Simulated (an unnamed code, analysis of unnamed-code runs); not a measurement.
# Li2ZnCl4 (Fd-3m): V_Li, q = 0, part 2 of 3

Aim: the structure, spin and electronic states of V_Li in Li2ZnCl4 (Fd-3m) with charge 0. The model is a cell of 56 host atoms with 1 Li taken out.

unnamed code; plane-wave PAW DFT, PBEsol; relaxation and single points of a defect supercell.

So far: The starting structure; Geometry, PBEsol.

## Step 3: Single point

Level of this step: plane-wave PAW DFT, PBEsol; single point of a neutral defect supercell on the structure relaxed with PBEsol; PAW set soft_1 (unnamed code).

This run also reports how far each state near the gap is spread, and the spin density at the nuclei.

q0_M1.point/input.yaml reads:

```yaml
crystal:
  checkpoint: "../q0_M1.relax_smeared.run"
  host: checkpoint
basis:
  ecutwfc: 420
  xc_grid: 2
hamiltonian:
  xc: pbesol
  pseudopotentials: { kind: paw, paw: { folder: soft_1 }, xc_functional: pbe }
kpoints:
  mp_grid: { grid: [1, 1, 1] }
magnetization:
  spin_polarized: true
  initial_magnetization: 1
  spin_locking: { lock_magnetization: hard }
scf:
  occupations: { method: fermi_dirac, width: 0.01 }
  max_iter: 80
output:
  forces: true
  eigenvalues: true
  charged_corrections:
    epsilon: 3.24
    static_epsilon: 8.04
    defect_position: [0.625, 0.625, 0.625]
  eigenstates: { localisation: true }
  populations: true
  efg: {}
  band_densities: [{ bands: [v1, v1] }, { bands: [c1, c1] }]
  write_density: true
  write_potential: true
  volumetric_format: npy
  elf: true
checkpoint:
  read: "../q0_M1.relax_smeared.run"
  write: "../q0_M1.point.run"
  compress: false
  write_wavefunctions: false
  write_every: 100000
```

Run with:

```sh
$ dft run input.yaml --threads 4 --pin off --max-ram 7536MiB --backend cpu --events-out ev --progress --plain --runs-dir out
```

Numbers of over 12 decimals in the logs are rounded to 6 here.

The log of the run:

```text
[...]
crystal.checkpoint: the structure is that of <dir>, a `relax` run, at its step 5: its result, under pbesol at a charge of 0 e; 55 atoms read, 0 with a starting moment; crystal.structure_sha256 for this input is
[...]
Crystal: 55 atoms, lattice volume = 1071.315 Å³
Basis set: ecut = 420 eV, 20863 PW (Γ), exchange–correlation on 144×144×144 points (8 copies of the dense FFT grid, shifted against one another)
Bands: 238, of which v1, the nominal top of the filled ones, is band 183 counted from 1 (182 counted from 0)
Symmetry: 1 space group operations
[...]
k-points: 1
[...]
Starting moments: Σ|m| = 1 μB on 55 of 55 sites; this step starts from the density that it was given
[...]
SCF iter   1: F=—  HF=-63318.588794 eV  |F-HF|=—  |Δ(HF+E_count)|=         —  Δρ=1.68e-7 (↑2.13e-8 ↓1.68e-7)  dr2=8.01e-10  dr2_m=6.46e-11  M=1.000 μB ∫|m|=1.063 μB  β_m=0.30  ethr=1.00e-12  ⟨swp⟩=3.0  Hψ=1158  notcnv=0
[...]
SCF iter   2: F=-63318.588794 eV  HF=-63318.588794 eV  |F-HF|=5.02e-10  |Δ(HF+E_count)|=  7.28e-12  Δρ=1.44e-7 (↑1.74e-8 ↓1.44e-7)  dr2=6.10e-10  dr2_m=4.70e-11  M=1.000 μB ∫|m|=1.063 μB  ethr=1.00e-12  ⟨swp⟩=6.0  Hψ=1988  notcnv=0
SCF 1 converged in 2 iterations: F = -63318.588794 eV  dr2 = 6.10e-10
[...]
SCF converged after 2 iterations
Magnetization: 1.0000 μB (183.0000 up, 182.0000 down)
Absolute magnetization: 1.0638 μB (∫|ρ↑−ρ↓|, with the PAW one-centre terms)
[...]
Per-site moments (μB) at R_I (Å): [(0.000261071, 1.023220), (9.043030936605763e-5, 1.038051), (8.813110421107338e-5, 1.038822), [... 52 left out ...]
Free energy (F): -63318.588794 eV
[...]
Internal energy: -63318.584369 eV  (E = F + TS)
E sigma→0 (E₀):  -63318.586582 eV
Entropy (-TS):   -0.004425 eV (-0.080 meV/atom)
Fermi energy:    2.151189 (↑ 4.206776, ↓ 2.150339) eV
[...]
--- Forces (eV/Å), atoms counted from 1 ---
  atom   1  Li    -0.00147871     0.00192520     0.00182034
  atom   2  Li    -0.00010567    -0.00059925     0.00209029
  [... 3 atoms left out ...]
  atom   6  Li    -0.00099172     0.00135559     0.00232154
  [... 1 atom left out ...]
  atom   8  Li    -0.00039936    -0.00076180     0.00087756
  [... 5 atoms left out ...]
  atom  14  Li     0.00265833    -0.00031733    -0.00103663
  [... 10 atoms left out ...]
  atom  25  Cl     0.00054018    -0.00238906     0.00060817
  [... 13 atoms left out ...]
  atom  39  Cl    -0.00131938    -0.00050272    -0.00105151
  [... 3 atoms left out ...]
  atom  43  Cl     0.00077654    -0.00212237    -0.00039872
  [... 3 atoms left out ...]
  atom  47  Cl    -0.00027118     0.00178627    -0.00037480
  [... 2 atoms left out ...]
  atom  50  Cl     0.00026458     0.00458282    -0.00123214
  [... 4 atoms left out ...]
  atom  55  Cl     0.00010737    -0.00148108     0.00241815
  max |Σ_I F_I| component: 1.43e-5 eV/Å
--- PAW observables at the nuclei: V_zz in 10²¹ V/m², potentials from the cell's mean, atoms counted from 1 ---
  atom   1  Li V_zz =    +0.053359   η = 0.1460   by run symmetry: allowed
            electrostatic potential = -165.612316 V   contact ρ = 92.858156 e/Å³   contact ρ_s (e/Å³): all electrons -0.001733, valence -0.001709
  [... 8 lines on atoms farther from the defect left out ...]
  atom   6  Li V_zz =    +0.053314   η = 0.1523   by run symmetry: allowed
[...]
atom   8  Li V_zz =    +0.053331   η = 0.1581   by run symmetry: allowed
[...]
atom  14  Li V_zz =    +0.053533   η = 0.1533   by run symmetry: allowed
[...]
atom  25  Cl V_zz =   +11.398257   η = 0.2290   by run symmetry: allowed
[...]
atom  39  Cl V_zz =   +11.462462   η = 0.2067   by run symmetry: allowed
[...]
atom  43  Cl V_zz =   +11.394806   η = 0.2286   by run symmetry: allowed
[...]
atom  47  Cl V_zz =   +11.436943   η = 0.2173   by run symmetry: allowed
[...]
atom  50  Cl V_zz =   +11.452278   η = 0.2121   by run symmetry: allowed
[...]
atom  55  Cl V_zz =   +11.456861   η = 0.2109   by run symmetry: allowed
[...]
--- Band table (eV) ---
[...]
--- Löwdin populations: 55 sites ---
  site symbol       q [e]    m [muB]
     0     Li      2.3496    -0.0006
     1     Li      2.3493    -0.0004
  [... 3 atoms left out ...]
     5     Li      2.3496    -0.0006
  [... 1 atom left out ...]
     7     Li      2.3495    -0.0006
  [... 5 atoms left out ...]
    13     Li      2.3495    -0.0006
  [... 10 atoms left out ...]
    24     Cl      7.5468     0.0827
  [... 13 atoms left out ...]
    38     Cl      7.5487     0.0800
  [... 3 atoms left out ...]
    42     Cl      7.5469     0.0826
  [... 3 atoms left out ...]
    46     Cl      7.5477     0.0812
  [... 2 atoms left out ...]
    49     Cl      7.5483     0.0806
  [... 4 atoms left out ...]
    54     Cl      7.5483     0.0805
  spilling = 0.006564 (of n_electrons = 365.000000)
--- Band densities, each state counted as filled ---
  window                                       electrons  max residual (eV)  cut levels
  bands: [v1, v1]                    1.000000 + 1.000000             3.5e-8           0
  bands: [c1, c1]                    1.000000 + 1.000000             2.0e-6           0
```

Elapsed: 15 s, on 4 threads of Arm Neoverse V2, shared host; peak memory 1.6 GiB.

From eigenstates.tsv, first k-point; energies on the run's zero. The participation number counts the atoms that a state is spread over, of 55; bands count from 0.

```csv
spin,band,energy (eV),occupation,participation,largest share on,share
down,176,1.846,1.00,19.6,Cl31,0.12
down,177,1.871,1.00,15.7,Cl25,0.10
down,178,2.091,1.00,8.1,Cl50,0.19
down,179,2.091,1.00,8.1,Cl39,0.23
down,180,2.112,0.98,34.5,Cl43,0.05
down,181,2.112,0.98,34.5,Cl47,0.05
down,182,2.180,0.05,22.7,Cl25,0.08
down,183,6.318,0.00,36.5,Zn20,0.06
down,184,6.456,0.00,34.0,Zn16,0.06
down,185,7.985,0.00,15.6,Zn20,0.16
down,186,8.035,0.00,15.2,Zn16,0.16
up,177,1.835,1.00,15.8,Cl25,0.10
up,178,1.986,1.00,8.7,Cl43,0.21
up,179,1.987,1.00,8.7,Cl47,0.18
up,180,2.089,1.00,36.0,Cl43,0.04
up,181,2.090,1.00,36.0,Cl47,0.04
up,182,2.096,1.00,27.0,Cl50,0.07
up,183,6.311,0.00,36.4,Zn20,0.06
up,184,6.450,0.00,33.9,Zn16,0.06
up,185,7.978,0.00,15.5,Zn20,0.16
up,186,8.027,0.00,15.1,Zn16,0.16
up,187,8.082,0.00,16.6,Zn18,0.12
```

Under PBEsol at the zone centre alone, the highest filled state is spin down, spread over 34 of 55 atoms, and the lowest empty one, 0.07 eV above it, is spin down, spread over 23 of 55 atoms.

Valence electrons by atom (Löwdin), nearest atoms first, with the excess over far atoms of the same element, which can also hold differences between inequivalent host sites (the log counts sites from 0):

```csv
atom,distance from the centre (Å),electrons,excess
Cl50,2.53,7.548,-0.037
Cl55,2.53,7.548,-0.037
Cl39,2.53,7.549,-0.036
Cl47,2.54,7.548,-0.037
Cl25,2.54,7.547,-0.038
Cl43,2.54,7.547,-0.038
Li14,3.50,2.349,-0.001
Li1,3.51,2.350,-0.001
```

The largest moments in the atoms' spheres: Cl25 0.06, Cl43 0.06, Cl47 0.06, Cl50 0.06, Cl55 0.06, Cl39 0.06 μB.

Contact couplings A = (2/3) μ0 ge μB gN μN ρs / (2S h), for each element's most abundant magnetic isotope:

```csv
atom,isotope,distance from the centre (Å),contact spin density (e/Å³),A (MHz)
Zn18,67Zn,4.27,-0.0885,-3.7
Zn21,67Zn,4.27,-0.0885,-3.7
Zn22,67Zn,4.26,-0.0878,-3.6
Zn19,67Zn,4.27,-0.0877,-3.6
Zn17,67Zn,4.26,-0.0874,-3.6
Zn23,67Zn,4.26,-0.0874,-3.6
Cl43,35Cl,2.54,0.0449,2.9
Cl25,35Cl,2.54,0.0449,2.9
Cl47,35Cl,2.54,0.0441,2.9
Cl50,35Cl,2.53,0.0437,2.8
```

Spin density in the ac plane at fractional y = 0.625, through the centre, with atoms of Li and Cl within 0.45 Å of it.

Ten even steps from '0' (-0.03 × 1e-2 e/Å³) to '9' (4.11 × 1e-2 e/Å³), each cell a mean:
```
00001000000000000133100000000
00013200000000000278410000000
01102200000000001135310000000
01210000000000015851000000000
00110000000000013761000000000
00000000000000000110000000000
00000000000121000000000001210
00000000000574100000000102652
00000000253396100000001552772
00000000387122100000002693121
00000000144100000000000242000
00000000000000000000000000000
00000000000000000133100000000
00001200000000000289410000000
00101210000000001235300000000
01320000000000015851000000000
00120000000000013651000000000
00000000000000000110000000000
00000000000100000000000000000
00000000000220000000000001220
00000000010110000000000000220
00000000123100000000000121000
00000000011000000000000021000
00000000000000000000000000000
```
Columns run along a (10.2 Å), rows up along c (10.2 Å). Atoms in or near the plane, at fractional coordinates: Li at (0.38, 0.38), Li at (0.87, 0.87), Li at (0.12, 0.13), Cl at (0.38, 0.63), Cl at (0.88, 0.12), Cl at (0.37, 0.13), Cl at (0.87, 0.63), Cl at (0.13, 0.37), Cl at (0.62, 0.87), Cl at (0.12, 0.88), Cl at (0.62, 0.38).

ELF of down spins in the ac plane at fractional y = 0.625, through the centre, with atoms of Li and Cl within 0.45 Å of it. It is the smooth field of the valence electrons, not physical close to the nuclei.

Ten even steps from '_' (0.03 × 1e-1) to '@' (9.76 × 1e-1), each cell a mean:
```
::**%%%%%%%%++..____......__..--**##%%##**--____::::::..__
**%%%%##%%%%##==____________::**%%%%##%%%%##::____::____..
%%%%##--++%%%%++..________..==##%%++--##%%%%--__**@@++__--
%%%%%%****%%##==..__________==##%%##++##%%%%--__**%%++__::
++##%%%%%%##++::____________::**%%%%%%%%%%++..____..____..
..--******--......::====--..__::++######==..__..======::__
____............--**##%%%%**::____::::..____--**%%%%%%##==
--__________..--##%%####%%%%**..__________::**%%%%%%%%%%##
==..________..++%%%%====##%%##--__________==%%%%##--++%%##
--..________..++%%%%****%%%%##::__________==##%%##++**%%##
::____________::**%%%%%%%%##==____________..++%%%%%%%%##++
....::--==::____::**##%%##==____::==++==::__..==**##**==..
..--**##%%##++::__........____==##%%%%%%##--____..::......
--##%%%%%%%%%%**..__::==..__--##%%%%##%%%%**::__________..
++%%##====%%@@##::__%%@@**__==%%%%**--**%%##--__________..
++%%%%**++%%%%##::__==**::__==%%%%##++##%%**--__________..
--##%%%%%%%%##==____________::**%%%%%%%%##==..____________
__--##%%%%**--__..--++**==::__..==****++--......::----::__
..__........__..++%%%%%%%%**::____..::........==########==
==____::::__..++%%%%####%%%%++..__________..==##%%%%%%%%%%
**__--@@@@::..##%%%%====##%%**::__________::**%%##==++%%%%
++__::####....**%%%%****%%%%++..__________::**%%##++**%%%%
::____________--##%%%%%%%%++::..__________..++%%%%%%%%%%##
__..==++++--..__::++****==::....::--==--..__..++##%%%%**::
```
Columns run along a (10.2 Å), rows up along c (10.2 Å). Atoms in or near the plane, at fractional coordinates: Li at (0.38, 0.38), Li at (0.87, 0.87), Li at (0.12, 0.13), Cl at (0.38, 0.63), Cl at (0.88, 0.12), Cl at (0.37, 0.13), Cl at (0.87, 0.63), Cl at (0.13, 0.37), Cl at (0.62, 0.87), Cl at (0.12, 0.88), Cl at (0.62, 0.38).

ELF in the ac plane at fractional y = 0.625, through the centre, with atoms of Li and Cl within 0.45 Å of it. It is the smooth field of the valence electrons, not physical close to the nuclei.

Ten even steps from '_' (0.03 × 1e-1) to '@' (9.76 × 1e-1), each cell a mean:
```
::**%%%%%%%%++..____......__..--++##%%##**--____::::::..__
**%%%%##%%%%##==____________::**%%%%##%%%%##::____::____..
%%%%##--++%%%%++..________..==##%%++--##%%%%--__**@@++__--
%%@@%%****%%##==..__________==##%%##++##%%%%--__**%%++__::
++##%%%%%%##++::____________::**%%@@%%%%%%++..____..____..
..--******--......::--==--..__::++##%%##==..__..======::__
____............--**##%%%%**::____::::..____::**%%%%%%##==
--__________..--##%%####%%%%**..__________::**%%%%%%%%%%##
==..________..++%%%%====##@@##--__________==%%%%##--++%%%%
--..________..++%%%%****%%%%##::__________==%%@@##++**%%##
::____________::**%%%%%%%%##==____________..++%%%%%%%%##++
....::--==::____::**##%%**==____::==++==::__..==**##**==..
..--**##%%##++::__........____==##%%%%%%##--____..::......
--##%%%%%%%%%%**..__::==..__--##%%%%%%%%%%**::__________..
++%%##====%%@@##::__%%@@**__==%%%%**--**%%##--__________..
**%%%%**++%%%%##::__==**::__==%%%%##++##%%**--__________..
--##%%%%%%%%##==____________::**%%%%%%%%##==..____________
__--##%%%%**--__..--++**==::__..==****++--......::----::__
..__........__..++%%%%%%%%**::____..::........==########==
==____::::__..++%%%%####%%%%++..__________..==##%%%%%%%%%%
**__--@@@@::..##%%%%====##%%**::__________::**%%##==++%%%%
++__::####....**%%%%****%%%%++..__________::**%%##++**%%%%
::____________--##%%%%%%%%++::..__________..++%%%%%%%%%%##
__..==++++--..__::++****==::....::--==--..__..++##%%%%**::
```
Columns run along a (10.2 Å), rows up along c (10.2 Å). Atoms in or near the plane, at fractional coordinates: Li at (0.38, 0.38), Li at (0.87, 0.87), Li at (0.12, 0.13), Cl at (0.38, 0.63), Cl at (0.88, 0.12), Cl at (0.37, 0.13), Cl at (0.87, 0.63), Cl at (0.13, 0.37), Cl at (0.62, 0.87), Cl at (0.12, 0.88), Cl at (0.62, 0.38).

(Part 2 of 3 ends here.)

[Logs are printed without paths, hosts, clocks, repeated set-up lines and the standing remarks that a program may print on its own settings, such as how far it seeks lower states.]

[Hosts, paths, dates, database ids (printed as entryN), source tags and the programs' standing remarks are cut or masked in the printed files.]

[A defect's name tells the site on which it was built; relaxed atoms can leave that site.]

[For some hosts the program warned that the k-mesh of the response run may be too coarse for force constants and the static dielectric constant; such warnings are not shown here.]
